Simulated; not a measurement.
Two G0W0 runs on CsPbBr3 (Pm-3m).

```
Cs Pb Br
1.0
     5.87000    0.00000    0.00000
     0.00000    5.87000    0.00000
     0.00000    0.00000    5.87000
Cs Pb Br
1 1 3
Cartesian
  0.0000 0.0000 0.0000
  2.9350 2.9350 2.9350
  0.0000 2.9350 2.9350
  2.9350 0.0000 2.9350
  2.9350 2.9350 0.0000
```

The cell and positions come from the Crystallography Open Database and are kept as given unless a step says otherwise. Spin-orbit coupling is left out unless a run names it.

The first (start PBE, 2×2×2 mesh, 843 empty bands, screening to 150 eV, PAW set soft_1 files; 1 × NVIDIA H100 80GB HBM3 (shared by 6 runs) with 3 threads of AMD EPYC 7R13 (Zen 3), shared host) gave, on its mesh: starting gap 1.47 eV, G0W0 gap 2.50 eV, RPA ε∞ (mean) 11.78, 12 s.

The second gave: starting gap 2.98 eV, G0W0 gap 3.41 eV, RPA ε∞ (mean) 4.72, 42 s.

Q: What was changed in the input? Choose among start, files, mesh, bands and cutoff, frequency model or another key.

Changed: start from PBE to PBE with 50 % screened exact exchange. A jump of this size in the start, with ε∞ moving the other way, marks another functional. Other changes could give like numbers; this is the one that was made.

Limits: not at the basis limit; no spin-orbit coupling; coarse k mesh.

[Paths, hosts, dates, memory and timing lines, banners, echoed tables and standing remarks are left out of the program output.]

[Logs are printed without paths, hosts, clocks, repeated set-up lines and the standing remarks that a program may print on its own settings, such as how far it seeks lower states.]

[Runs of the session that timed out or met a known fault of the program may be left out.]

[Cells called generated may have been cut or substituted from an entry of the Crystallography Open Database or the Materials Project.]

[Hosts, paths, dates, database ids (printed as entryN), source tags and the programs' standing remarks are cut or masked in the printed files.]
